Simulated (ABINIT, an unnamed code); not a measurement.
# A GW chain in ABINIT: Sr2TaGaO6 (I4/m)

Aim: the G0W0 gap of Sr2TaGaO6 (I4/m) on LDA, step by step.

Main program and level: ABINIT 10.8.3; LDA and many-body steps on it, plane waves.

This is a report of a sequence of runs, with most program output left out.

## (1) The starting structure

Symmetry: I4/m, No. 87, tetragonal system. The conventional cell has a = 5.575 Å, b = 5.575 Å, c = 7.895 Å, α = 90.00°, β = 90.00°, γ = 90.00°. Nearest to Sr lie 12 O at 2.70 to 2.89 Å. Nearest to Ta lie 6 O at 1.97 to 1.98 Å. Nearest to Ga lie 6 O at 1.97 to 1.98 Å. Nearest to O lie 1 Ga at 1.97 Å and 1 Ta at 1.97 Å and 4 Sr at 2.79 Å. O has 1 Ga at 1.98 Å and 1 Ta at 1.98 Å and 4 Sr at 2.70 to 2.89 Å nearest. Farther neighbours and most contacts between anions are not listed.

The cell and positions come from the Crystallography Open Database and are kept as given unless a step says otherwise. Spin-orbit coupling is left out unless a step names it.

## (2) Ground state

This step: ABINIT 10.8.3; DFT, LDA, plane waves, norm-conserving pseudopotentials.

The ground-state density comes first.

Input file run.abi:

```
acell 3*1.0 Angstrom
rprim 
  -2.787695000000 2.787695000000 3.947450000000
  2.787695000000 -2.787695000000 3.947450000000
  2.787695000000 2.787695000000 -3.947450000000
ntypat 4
znucl 38 73 31 8
natom 10
typat 1 1 2 3 4 4 4 4 4 4
xred 
  0.750000000000 0.250000000000 0.500000000000
  0.250000000000 0.750000000000 0.500000000000
  0.500000000000 0.500000000000 0.000000000000
  0.000000000000 0.000000000000 0.000000000000
  0.249900000000 0.249900000000 0.000000000000
  0.750100000000 0.750100000000 0.000000000000
  0.232700000000 0.267100000000 0.499800000000
  0.267100000000 0.767300000000 0.034400000000
  0.767300000000 0.732900000000 0.500200000000
  0.732900000000 0.232700000000 0.965600000000
pp_dirpath "pseudos"
pseudos "Sr.upf, Ta.upf, Ga.upf, O.upf"
ecut 62
ngkpt 4 4 4
nshiftk 1
shiftk 0 0 0
kptopt 1
chksymbreak 0
nband 61
occopt 1
tolvrs 1e-08
nstep 60
prtwf 0
optforces 0
optstress 0
indata_prefix "in"
outdata_prefix "out"
tmpdata_prefix "tmp"
```

On the command line:

```sh
OMP_NUM_THREADS=1 mpirun -n 14 abinit run.abi > log
```

It took 2.3 min on 14 MPI ranks of Arm Neoverse V2, shared host; peak memory 2.9 GiB; 32 min of CPU time.

Numbers from this step:

| Item | Value |
| --- | --- |
| total energy | -20150.7526 eV |
| gap | 3.980 eV |
| k of the valence top | 0, 0, 0 |
| k of the conduction bottom | 0, 0, 0 |
| least direct gap | 3.980 eV |

The gap is direct, at Γ.

## (3) Empty states on the mesh, 2×2×2 mesh, 275 bands

The sums over transitions need many empty states on a uniform mesh; this step solves for them.

Edit run.abi of step 2 so:

```diff
@@ -23,3 +23,3 @@
 ecut 62
-ngkpt 4 4 4
+ngkpt 2 2 2
 nshiftk 1
@@ -28,9 +28,10 @@
 chksymbreak 0
-nband 61
-occopt 1
-tolvrs 1e-08
+iscf -2
+irdden 1
+istwfk *1
+nband 275
+nbdbuf 24
+tolwfr 1e-09
 nstep 60
-prtwf 0
-optforces 0
-optstress 0
+prtvol 0
 indata_prefix "in"
```

On the command line:

```sh
OMP_NUM_THREADS=4 mpirun -n 4 abinit run.abi > log
```

Run time: 2.3 min. Hardware: 4 MPI ranks; peak memory 0.89 GiB.

This step gave:

| Property | Result |
| --- | --- |
| gap | 3.980 eV |
| k of the valence top | 0, 0, 0 |
| k of the conduction bottom | 0, 0, 0 |
| least direct gap | 3.980 eV |
| k points computed | 4 |
| lowest point of the top converged band, above the valence top | 71.0517 eV |

On this mesh the gap is 3.980 eV.

## (4) Screening, 2×2×2 mesh, 251 bands, screening to 176.9 eV

The RPA dielectric matrix is built and inverted for each q.

This step: RPA screening on LDA, plane waves, norm-conserving pseudopotentials.

Edit run.abi of step 3 so:

```diff
@@ -28,10 +28,11 @@
 chksymbreak 0
-iscf -2
-irdden 1
 istwfk *1
-nband 275
-nbdbuf 24
-tolwfr 1e-09
-nstep 60
-prtvol 0
+occopt 1
+irdwfk 1
+optdriver 3
+nband 251
+ecuteps 6.5
+inclvkb 2
+awtr 1
+symchi 1
 indata_prefix "in"
```

On the command line:

```sh
OMP_NUM_THREADS=1 mpirun -n 16 abinit run.abi > log
```

Elapsed: 2.8 min, on 16 MPI ranks; peak memory 32 GiB; 46 min of CPU time.

This step gave:

```yaml
eps_infinity_with_local_fields_on_this_mesh_along_the_program_s_q_direction: 5.004
the_same_without_local_fields: 5.554
plasma_frequency: 34.19 eV
plane_waves_in_the_screening_matrix: 645
```

Local fields lower ε∞ by 10 %. On a Γ-centred mesh this coarse the value itself is usually too large, while a short band sum pulls it down.

## (5) Self-energy, 2×2×2 mesh, 251 bands, screening to 176.9 eV

The self-energy is evaluated for the states that the input lists, and the levels follow from it, in one-shot runs by the linearised quasiparticle equation.

This step: G0W0 on LDA, plane waves, norm-conserving pseudopotentials.

Edit run.abi of step 4 so:

```diff
@@ -31,8 +31,15 @@
 irdwfk 1
-optdriver 3
+optdriver 4
 nband 251
+gwcalctyp 0
+ecutsigx 62
+symsigma 1
+nkptgw 1
+kptgw 
+  0.0000000000 0.0000000000 0.0000000000
+bdgw 
+  51 54
 ecuteps 6.5
-inclvkb 2
-awtr 1
-symchi 1
+irdscr 1
+ppmodel 1
 indata_prefix "in"
```

Elapsed: 14 s, on 16 MPI ranks; peak memory 11 GiB.

Numbers from this step:

```yaml
g0w0_gap_on_the_points_computed: 5.457 eV
starting_gap_on_the_mesh: 3.980 eV
k_of_the_valence_top: 0, 0, 0
k_of_the_conduction_bottom: 0, 0, 0
z_at_the_valence_top: 0.794
z_at_the_conduction_bottom: 0.836
least_direct_g0w0_gap_on_the_computed_points: 5.457 eV
```

The gap on the mesh goes from 3.98 eV to 5.46 eV, a correction of +1.48 eV.

Limits: finite bands, cutoff and mesh; no spin-orbit coupling; coarse k mesh. v1 is the top filled band, c1 the lowest empty one. The levels before and after the correction (eV, zero at the valence-band top of each column):

```
           conduction bottom  valence top
Kohn-Sham               3.98         0.00
     G0W0               5.46         0.00
```

```
             level  energy (eV)
Kohn-Sham  Γ v2-v1        0.000
Kohn-Sham  Γ c1-c2        3.980
     G0W0  Γ v2-v1        0.000
     G0W0  Γ c1-c2        5.457
```

## (6) Where the time went

Times are wall times on the hardware named with each run, good to a factor of about two.

```
                    step     time  share  memory (GiB)
            ground state  2.3 min   30 %           2.9
empty states on the mesh  2.3 min   30 %          0.89
               screening  2.8 min   37 %            32
             self-energy     14 s    3 %            11
```

## (7) Outcome

| Item | Value |
| --- | --- |
| LDA gap | 3.98 eV, direct |
| G0W0 gap on the mesh | 5.46 eV |
| GW settings | 2×2×2 mesh, 251 bands, screening to 176.9 eV, Godby-Needs plasmon pole |
| known limits | not at the basis limit; no spin-orbit coupling; coarse k mesh |

What this shows: G0W0 moves the gap on the mesh from 3.98 eV to 5.46 eV (+1.48 eV), with Z of 0.79 and 0.84 at the edges. Local fields lower the RPA ε∞ on this mesh from 5.55 to 5.00; a Γ-centred mesh this coarse tends to raise both, most where the direct gap is narrow, while a short band sum lowers them. Only 1 of the mesh's irreducible points was corrected, so a valley elsewhere could overtake. Bands and cutoff are finite, so the gap is not at the basis limit. The miss can reach some tenths of an eV and take either sign; the mesh is an error of its own. In the G0W0 run levels were corrected at 1 k point alone, so a gap called «on the mesh» is the least over those, and an edge elsewhere would be missed. The 2×2×2 mesh is coarse for this cell, which bears on the long-range parts of exchange and screening. The many-body steps are scalar-relativistic: spin-orbit coupling is not in them.

[Paths, hosts, dates, memory and timing lines, banners, echoed tables and standing remarks are left out of the program output.]

[Logs are printed without paths, hosts, clocks, repeated set-up lines and the standing remarks that a program may print on its own settings, such as how far it seeks lower states.]

[Runs of the session that timed out or met a known fault of the program may be left out.]

[Hosts, paths, dates, database ids (printed as entryN), source tags and the programs' standing remarks are cut or masked in the printed files.]

[G0W0 gaps are taken among the corrected bands and points alone; a level outside them can change the order at an edge.]

[Where the unnamed code stands beside ABINIT at settings called matched, ABINIT's density can come from a denser mesh and the files from another edition; pairs whose starting gaps differed by over 0.03 eV were left out, so agreement reads better than it is.]
